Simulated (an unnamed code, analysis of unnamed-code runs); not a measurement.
# Bi_V in monolayer VBiO4: energy, spin and levels, part 2 of 2

We look for the structure, spin, formation energy and gap states of neutral Bi_V in monolayer VBiO4. Model: a cell of 48 host atoms with 1 V taken out and 1 Bi put in.

unnamed code; plane-wave PAW DFT, LDA; supercells relaxed in a periodic cell with vacuum, the primitive cell and the final single points with the Coulomb interaction cut along the normal.

So far. Step 4 (Band edges against the vacuum level): The band edges were searched for over the zone, on the density of this mesh. The valence top lies 7.52 eV and the conduction bottom 5.00 eV below the vacuum level: a gap of 2.52 eV.

### 5. Relaxing the neutral defect

Level of this step: plane-wave PAW DFT, LDA, fully periodic cell with vacuum; relaxation of a defect in a monolayer at fixed charge, a uniform background where charged (unnamed code).

Atoms start from random displacements, so no symmetry is imposed. The relaxation runs in a plain periodic cell, 19 Å high against 36 Å with the cut-off, with 14 Å between the perfect sheet and its image; that is cheaper, but a defect with a dipole feels the field of its images there.

q0.relax/input.yaml reads:

```yaml
crystal:
  lattice:
    - [9.73648666, 0.15931787, 0.0]
    - [0.09545608, 10.43272898, 0.0]
    - [0.0, 0.0, 19.0]
  atoms:
    - { symbol: V, position: [0.0, 0.0, 0.42984726] }
    - { symbol: V, position: [0.5, 0.25, 0.57015274] }
    - { symbol: Bi, position: [0.25, 0.0, 0.56857489] }
    - { symbol: Bi, position: [0.25, 0.25, 0.43142511] }
    - { symbol: O, position: [0.36922022, 0.41707064, 0.47618364] }
    - { symbol: O, position: [0.13077978, 0.08292936, 0.47618364] }
    - { symbol: O, position: [0.42414523, 0.35952412, 0.62021189] }
    - { symbol: O, position: [0.07585477, 0.14047588, 0.62021189] }
    - { symbol: O, position: [0.13077978, 0.33292936, 0.52381636] }
    - { symbol: O, position: [0.36922022, 0.16707064, 0.52381636] }
    - { symbol: O, position: [0.07585477, 0.39047588, 0.37978811] }
    - { symbol: O, position: [0.42414523, 0.10952412, 0.37978811] }
    - { symbol: V, position: [0.0, 0.5, 0.42984726] }
    - { symbol: V, position: [0.5, 0.75, 0.57015274] }
    - { symbol: Bi, position: [0.25, 0.5, 0.56857489] }
    - { symbol: Bi, position: [0.25, 0.75, 0.43142511] }
    - { symbol: O, position: [0.36922022, 0.91707064, 0.47618364] }
    - { symbol: O, position: [0.13077978, 0.58292936, 0.47618364] }
    - { symbol: O, position: [0.42414523, 0.85952412, 0.62021189] }
    - { symbol: O, position: [0.07585477, 0.64047588, 0.62021189] }
    - { symbol: O, position: [0.13077978, 0.83292936, 0.52381636] }
    - { symbol: O, position: [0.36922022, 0.66707064, 0.52381636] }
    - { symbol: O, position: [0.07585477, 0.89047588, 0.37978811] }
    - { symbol: O, position: [0.42414523, 0.60952412, 0.37978811] }
    - { symbol: V, position: [0.5, 0.0, 0.42984726] }
    - { symbol: V, position: [1.0, 0.25, 0.57015274] }
    - { symbol: Bi, position: [0.75, 0.0, 0.56857489] }
    - { symbol: Bi, position: [0.75, 0.25, 0.43142511] }
    - { symbol: O, position: [0.86922022, 0.41707064, 0.47618364] }
    - { symbol: O, position: [0.63077978, 0.08292936, 0.47618364] }
    - { symbol: O, position: [0.92414523, 0.35952412, 0.62021189] }
    - { symbol: O, position: [0.57585477, 0.14047588, 0.62021189] }
    - { symbol: O, position: [0.63077978, 0.33292936, 0.52381636] }
    - { symbol: O, position: [0.86922022, 0.16707064, 0.52381636] }
    - { symbol: O, position: [0.57585477, 0.39047588, 0.37978811] }
    - { symbol: O, position: [0.92414523, 0.10952412, 0.37978811] }
    - { symbol: Bi, position: [0.5, 0.5, 0.42984726] }
    - { symbol: V, position: [1.0, 0.75, 0.57015274] }
    - { symbol: Bi, position: [0.75, 0.5, 0.56857489] }
    - { symbol: Bi, position: [0.75, 0.75, 0.43142511] }
    - { symbol: O, position: [0.86922022, 0.91707064, 0.47618364] }
    - { symbol: O, position: [0.63077978, 0.58292936, 0.47618364] }
    - { symbol: O, position: [0.92414523, 0.85952412, 0.62021189] }
    - { symbol: O, position: [0.57585477, 0.64047588, 0.62021189] }
    - { symbol: O, position: [0.63077978, 0.83292936, 0.52381636] }
    - { symbol: O, position: [0.86922022, 0.66707064, 0.52381636] }
    - { symbol: O, position: [0.57585477, 0.89047588, 0.37978811] }
    - { symbol: O, position: [0.92414523, 0.60952412, 0.37978811] }
basis:
  ecutwfc: 420
  xc_grid: 2
hamiltonian:
  xc: lda
kpoints:
  mp_grid: { grid: [1, 1, 1] }
scf:
  occupations: { method: fixed }
  max_iter: 80
output:
  forces: true
relax:
  f_tol: 0.03
  max_steps: 80
  random_displacement: { amplitude: 0.03, seed: 9830 }
```

Run with:

```console
dft run input.yaml --threads 4 --pin off --max-ram 10362MiB --backend cpu --events-out ev --progress --plain --runs-dir out
```

Numbers of over 12 decimals in the logs are rounded to 6 here.

Log:

```text
[...]
Crystal: 48 atoms, lattice volume = 1929.695 Å³
Basis set: ecut = 420 eV, 37733 PW (Γ), exchange–correlation on 144×144×256 points (8 copies of the dense FFT grid, shifted against one another)
Bands: 257, of which v1, the nominal top of the filled ones, is band 209 counted from 1 (208 counted from 0)
Symmetry: 1 space group operations
k-points: 1
[...]
SCF iter   1: F=—  HF=-146559.615129 eV  |F-HF|=—  |Δ(HF+E_count)|=         —  Δρ=9.27e-3  dr2=1.47e0  ethr=1.77e-3  ⟨swp⟩=5.0  Hψ=972  notcnv=0  defer=45
[...]
SCF iter  10: F=-146559.274246 eV  HF=-146559.274246 eV  |F-HF|=8.13e-8  |Δ(HF+E_count)|=   2.48e-6  Δρ=1.07e-5  dr2=2.26e-6  ethr=5.38e-9  ⟨swp⟩=4.0  Hψ=776  notcnv=0
SCF 1 converged in 10 iterations: F = -146559.274246 eV  dr2 = 2.26e-6
[...]
relax step   1: F+E_penalty+E_count = -146559.27424565 eV  Δ(F+E_penalty+E_count) = +0.000e0 eV  max|allowed force component| = 1.429e1 eV/Å  Δτ_max = 0.0000 Å  (10 SCF iters, dr2 threshold 2.25e-5 eV, accepted)
[...]
relax step   2: F+E_penalty+E_count = -146564.81053044 eV  Δ(F+E_penalty+E_count) = -5.536e0 eV  max|allowed force component| = 3.094e0 eV/Å  Δτ_max = 0.1991 Å  (8 SCF iters, dr2 threshold 1.00e-4 eV, accepted)
relax step   3: F+E_penalty+E_count = -146565.77486361 eV  Δ(F+E_penalty+E_count) = -9.643e-1 eV  max|allowed force component| = 7.524e-1 eV/Å  Δτ_max = 0.1874 Å  (8 SCF iters, dr2 threshold 1.00e-4 eV, accepted)
relax step   4: F+E_penalty+E_count = -146565.12593291 eV  Δ(F+E_penalty+E_count) = +6.489e-1 eV  max|allowed force component| = 2.386e0 eV/Å  Δτ_max = 0.2000 Å  (10 SCF iters, dr2 threshold 3.54e-5 eV, rejected (line search))
relax step   5: F+E_penalty+E_count = -146565.90455211 eV  Δ(F+E_penalty+E_count) = -1.297e-1 eV  max|allowed force component| = 2.206e-1 eV/Å  Δτ_max = 0.0951 Å  (14 SCF iters, accepted)
relax step   6: F+E_penalty+E_count = -146565.93173457 eV  Δ(F+E_penalty+E_count) = -2.718e-2 eV  max|allowed force component| = 1.110e-1 eV/Å  Δτ_max = 0.1000 Å  (9 SCF iters, dr2 threshold 3.04e-6 eV, accepted)
relax step   7: F+E_penalty+E_count = -146565.89586178 eV  Δ(F+E_penalty+E_count) = +3.587e-2 eV  max|allowed force component| = 3.234e-1 eV/Å  Δτ_max = 0.1413 Å  (10 SCF iters, dr2 threshold 1.06e-6 eV, rejected (line search))
relax step   8: F+E_penalty+E_count = -146565.94349258 eV  Δ(F+E_penalty+E_count) = -1.176e-2 eV  max|allowed force component| = 4.217e-2 eV/Å  Δτ_max = 0.0706 Å  (11 SCF iters, accepted)
relax step   9: F+E_penalty+E_count = -146565.93629984 eV  Δ(F+E_penalty+E_count) = +7.193e-3 eV  max|allowed force component| = 3.245e-1 eV/Å  Δτ_max = 0.0750 Å  (11 SCF iters, rejected (line search))
relax step  10: F+E_penalty+E_count = -146565.94467552 eV  Δ(F+E_penalty+E_count) = -1.183e-3 eV  max|allowed force component| = 3.845e-2 eV/Å  Δτ_max = 0.0200 Å  (11 SCF iters, accepted)
[...]
relax step  11: F+E_penalty+E_count = -146565.94532699 eV  Δ(F+E_penalty+E_count) = -6.515e-4 eV  max|allowed force component| = 1.919e-2 eV/Å  Δτ_max = 0.0070 Å  (9 SCF iters, accepted)
SCF converged after 9 iterations
Free energy (F): -146565.945327 eV
[...]
Internal energy: -146565.945327 eV  (E = F + TS)
E sigma→0 (E₀):  -146565.945327 eV
Fermi energy:    -2.237872 eV
[...]
--- Forces (eV/Å), atoms counted from 1 ---
  atom   1  V      0.00354310     0.00696601     0.01732945
  atom   2  V     -0.00205068     0.00644608     0.00333593
  [... 2 atoms left out ...]
  atom   5  O     -0.00767758    -0.00260233     0.00533535
  [... 9 atoms left out ...]
  atom  15  Bi     0.00118403     0.00189181    -0.00328250
  atom  16  Bi    -0.00167727    -0.01246499    -0.00408108
  [... 5 atoms left out ...]
  atom  22  O     -0.00139305     0.00512445     0.00095268
  [... 1 atom left out ...]
  atom  24  O     -0.00245255     0.00217959    -0.00171076
  [... 3 atoms left out ...]
  atom  28  Bi     0.00080017     0.01028710    -0.00247046
  [... 4 atoms left out ...]
  atom  33  O      0.00452060    -0.00244477    -0.00195904
  [... 1 atom left out ...]
  atom  35  O      0.00552420    -0.00383243    -0.00421840
  [... 1 atom left out ...]
  atom  37  Bi    -0.00383922    -0.00137897    -0.00137575
  [... 4 atoms left out ...]
  atom  42  O      0.01067785     0.00324433     0.00547991
  [... 6 atoms left out ...]
  max |Σ_I F_I| component: 2.13e-5 eV/Å
--- Relaxed structure (11 steps of the walk, 8 accepted, 0 SCFs on fresh bases) ---
  F+E_penalty+E_count = -146565.94532699 eV   max|allowed force component| = 1.919e-2 eV/Å
  atoms:
    - { symbol: V, position: [-0.000390, 0.000371, 0.431284] }
    - { symbol: V, position: [0.493572, 0.257763, 0.565607] }
    [... 2 atoms left out ...]
    - { symbol: O, position: [0.357464, 0.399007, 0.475441] }
    [... 9 atoms left out ...]
    - { symbol: Bi, position: [0.240568, 0.497931, 0.567392] }
    - { symbol: Bi, position: [0.247070, 0.750502, 0.430785] }
    [... 5 atoms left out ...]
    - { symbol: O, position: [0.377422, 0.652565, 0.517428] }
    [... 1 atom left out ...]
    - { symbol: O, position: [0.395678, 0.631341, 0.367792] }
    [... 3 atoms left out ...]
    - { symbol: Bi, position: [0.752079, 0.250300, 0.430813] }
    [... 4 atoms left out ...]
    - { symbol: O, position: [0.622020, 0.348003, 0.517604] }
    [... 1 atom left out ...]
    - { symbol: O, position: [0.603347, 0.369529, 0.367954] }
    [... 1 atom left out ...]
    - { symbol: Bi, position: [0.499537, 0.500562, 0.422179] }
    [... 4 atoms left out ...]
    - { symbol: O, position: [0.641851, 0.601771, 0.475463] }
    [... 6 atoms left out ...]
```

It took 95 s on 4 threads of Arm Neoverse V2, shared host; peak memory 1.7 GiB.

In the next tables energies count from the displaced start, and moves from the positions in the input.

Relaxation path:

```csv
step,energy less that of the first step (eV),largest force component (eV/Å)
1,0.0000,14.2858
2,-5.5363,3.0943
3,-6.5006,0.7524
4,-5.8517,2.3858
5,-6.6303,0.2206
6,-6.6575,0.1110
7,-6.6216,0.3234
8,-6.6692,0.0422
9,-6.6621,0.3245
10,-6.6704,0.0385
11,-6.6711,0.0192
```

Relaxation steps 4, 7, 9 were tried and not accepted.

The atoms that moved most (Å, from the sites as typed, ahead of the random displacement, the mean shift of all atoms taken out):

```csv
atom,dx,dy,dz,length
O24,-0.272,0.220,-0.229,0.418
O35,0.269,-0.218,-0.226,0.413
O42,0.113,0.195,-0.015,0.226
O5,-0.113,-0.194,-0.015,0.225
O23,-0.185,-0.105,0.038,0.216
O36,0.184,0.106,0.038,0.215
O22,0.082,-0.153,-0.123,0.213
O33,-0.080,0.152,-0.119,0.210
```

Neighbours of the ideal centre at the end:

```csv
atom,distance (Å)
Bi37,0.146
O42,1.965
O5,1.965
O35,2.044
O24,2.056
O33,2.571
O22,2.575
Bi28,3.534
Bi16,3.545
```

With the common shift of the atoms taken out, the largest displacement is 0.42 Å, and the sheet with its defect is 0.31 Å thicker than the perfect one.

### 6. Energies and states on the vacuum scale

Single points with the cut-off give energies without the images along the normal, and levels against the vacuum; the images in the plane remain.

The cell differs from the one that the last finished run ended in (c 19.000 → 36.000 Å).

q0.point.lda/input.yaml reads:

```yaml
crystal:
  lattice:
    - [9.73648666, 0.15931787, 0.0]
    - [0.09545608, 10.43272898, 0.0]
    - [0.0, 0.0, 36.0]
  atoms:
    - { symbol: V, position: [-0.00039038, 0.00037068, 0.463733] }
    - { symbol: V, position: [0.4935717, 0.2577633, 0.53462589] }
[... 2 atom lines left out ...]
    - { symbol: O, position: [0.35746449, 0.39900673, 0.48703852] }
[... 18 atom lines left out ...]
    - { symbol: O, position: [0.39567826, 0.63134086, 0.43022349] }
[... 8 atom lines left out ...]
    - { symbol: O, position: [0.62201991, 0.34800276, 0.50929088] }
[... 1 atom line left out ...]
    - { symbol: O, position: [0.60334743, 0.36952887, 0.43030901] }
[... 1 atom line left out ...]
    - { symbol: Bi, position: [0.49953738, 0.50056243, 0.45892754] }
[... 4 atom lines left out ...]
    - { symbol: O, position: [0.64185095, 0.6017712, 0.48704979] }
[... 5 atom lines left out ...]
    - { symbol: O, position: [0.92424159, 0.61053938, 0.43500109] }
  periodic: [true, true, false]
basis:
  ecutwfc: 420
  xc_grid: 2
hamiltonian:
  xc: lda
kpoints:
  mp_grid: { grid: [1, 1, 1] }
scf:
  occupations: { method: fixed }
  max_iter: 80
output:
  forces: true
  eigenvalues: true
  eigenstates: { localisation: true }
  populations: true
checkpoint:
  write: "../q0.point.lda.run"
  compress: false
  write_wavefunctions: false
  write_every: 100000
```

Log:

```text
[...]
Crystal: 48 atoms, lattice volume = 3656.265 Å³
Basis set: ecut = 420 eV, 71579 PW (Γ), exchange–correlation on 144×144×486 points (8 copies of the dense FFT grid, shifted against one another)
Bands: 257, of which v1, the nominal top of the filled ones, is band 209 counted from 1 (208 counted from 0)
Symmetry: 1 space group operations
[...]
k-points: 1
[...]
SCF iter   1: F=—  HF=-146566.305295 eV  |F-HF|=—  |Δ(HF+E_count)|=         —  Δρ=6.82e-3  dr2=1.61e0  ethr=1.77e-3  ⟨swp⟩=9.0  Hψ=1241  notcnv=0  defer=46
[...]
SCF iter  13: F=-146565.948619 eV  HF=-146565.948619 eV  |F-HF|=4.80e-9  |Δ(HF+E_count)|=   3.00e-8  Δρ=1.60e-6  dr2=8.57e-8  ethr=2.39e-11  ⟨swp⟩=23.0  Hψ=1954  notcnv=0
SCF 1 converged in 13 iterations: F = -146565.948619 eV  dr2 = 8.57e-8
[...]
SCF converged after 13 iterations
Free energy (F): -146565.948619 eV
[...]
Internal energy: -146565.948619 eV  (E = F + TS)
E sigma→0 (E₀):  -146565.948619 eV
Fermi energy:    -7.353729 eV
[...]
--- Forces (eV/Å), atoms counted from 1 ---
  atom   1  V      0.00354298     0.00696655     0.01394921
  atom   2  V     -0.00204475     0.00658533     0.00018342
  [... 2 atoms left out ...]
  atom   5  O     -0.00822046    -0.00261262     0.00720943
  [... 10 atoms left out ...]
  atom  16  Bi    -0.00166280    -0.01272195    -0.00771232
  [... 5 atoms left out ...]
  atom  22  O     -0.00069574     0.00538025     0.00270212
  [... 1 atom left out ...]
  atom  24  O     -0.00247193     0.00207119     0.00019232
  [... 3 atoms left out ...]
  atom  28  Bi     0.00078541     0.01055228    -0.00610169
  [... 4 atoms left out ...]
  atom  33  O      0.00381589    -0.00271303    -0.00019469
  [... 1 atom left out ...]
  atom  35  O      0.00555444    -0.00372754    -0.00233601
  [... 1 atom left out ...]
  atom  37  Bi    -0.00383672    -0.00138460    -0.00569607
  [... 4 atoms left out ...]
  atom  42  O      0.01122301     0.00326846     0.00736031
  [... 6 atoms left out ...]
  max |Σ_I F_I| component: 4.38e-5 eV/Å
--- Band table (eV) ---
[...]
° read free of the cell's end (the report's vacuum.weakly_bound_levels)
--- Löwdin populations: 48 sites ---
  site symbol       q [e]
     0      V     11.7372
     1      V     11.7202
  [... 2 atoms left out ...]
     4      O      6.7665
  [... 10 atoms left out ...]
    15     Bi     13.4882
  [... 5 atoms left out ...]
    21      O      6.7395
  [... 1 atom left out ...]
    23      O      6.7452
  [... 3 atoms left out ...]
    27     Bi     13.4881
  [... 4 atoms left out ...]
    32      O      6.7393
  [... 1 atom left out ...]
    34      O      6.7455
  [... 1 atom left out ...]
    36     Bi     13.1161
  [... 4 atoms left out ...]
    41      O      6.7666
  [... 6 atoms left out ...]
  spilling = 0.004532 (of n_electrons = 418.000000)
```

Wall time 35 s (4 threads); peak memory 2.9 GiB; 2.3 min of CPU time.

With the cut-off the largest force on the relaxed structure is 0.025 eV/Å, so the structure stays at rest.

States next to the filling edge at the first k-point, on the run's own zero (eigenstates.tsv). The participation number counts the atoms that a state is spread over, of 48; bands count from 0.

```
spin  band  energy (eV)  occupation  participation  largest share on  share
both   203       -7.824        2.00           25.2               O12   0.07
both   204       -7.731        2.00           26.7                O7   0.08
both   205       -7.718        2.00           31.2               O45   0.05
both   206       -7.655        2.00           26.2               O35   0.09
both   207       -7.632        2.00           25.7               O12   0.08
both   208       -7.354        2.00           19.2               O24   0.10
both   209       -5.829        0.00            8.4              Bi37   0.20
both   210       -4.929        0.00           12.9               V14   0.15
both   211       -4.773        0.00            8.3               V25   0.25
both   212       -4.715        0.00            9.6               V14   0.18
both   213       -4.484        0.00            7.9                V1   0.33
```

Under LDA at the zone centre alone, the highest filled state is spread over 19 of 48 atoms, and the lowest empty one, 1.52 eV above it, is spread over 8 of 48 atoms.

Valence electrons by atom (Löwdin), nearest atoms first, with the excess over far atoms of the same element, which can also hold differences between inequivalent host sites (the log counts sites from 0):

```csv
atom,distance from the centre (Å),electrons,excess
Bi37,0.15,13.116,-0.362
O42,1.97,6.767,0.128
O5,1.97,6.767,0.128
O35,2.04,6.745,0.107
O24,2.06,6.745,0.107
O33,2.57,6.739,0.101
O22,2.57,6.740,0.101
Bi28,3.53,13.488,0.010
```

Formation energy from total energies, with V (bcc) and Bi (A7 rhombohedral) as references:

| total moment (μB) | formation energy (eV) |
| --- | --- |
| 0 | 6.90 |

### 7. What came out

```yaml
valence_top_of_the_perfect_sheet_below_vacuum: 7.52 eV
gap_of_the_perfect_sheet_lda: 2.52 eV
largest_displacement_common_shift_taken_out: 0.42 Å
atoms_nearest_to_the_centre: Bi 0.15, O 1.97, O 1.97, O 2.04, O 2.06, O 2.57, O 2.57 Å
formation_energy_elements_as_references_lda: 6.90 eV
moment_of_the_lowest_state_among_those_obtained: 0 μB
```

Under LDA the neutral defect costs 6.90 eV against the perfect sheet and the elements' reference phases, without spin polarisation, the only state obtained. Limits: the images lie 9.7 Å apart in the plane; semilocal functionals make the gap too small and spread bound carriers; Kohn–Sham levels are not transition levels, and excitons, strong in sheets, are left out; spin–orbit coupling, which matters for the heavy atoms here, is left out; a free-standing sheet, no substrate.

[Logs are printed without paths, hosts, clocks, repeated set-up lines and the standing remarks that a program may print on its own settings, such as how far it seeks lower states.]

[Hosts, paths, dates, database ids (printed as entryN), source tags and the programs' standing remarks are cut or masked in the printed files.]

[Maps of the electrostatic potential energy from the unnamed code leave out the sawtooth potential of an applied field or a dipole correction, so their vacuum need not be flat.]
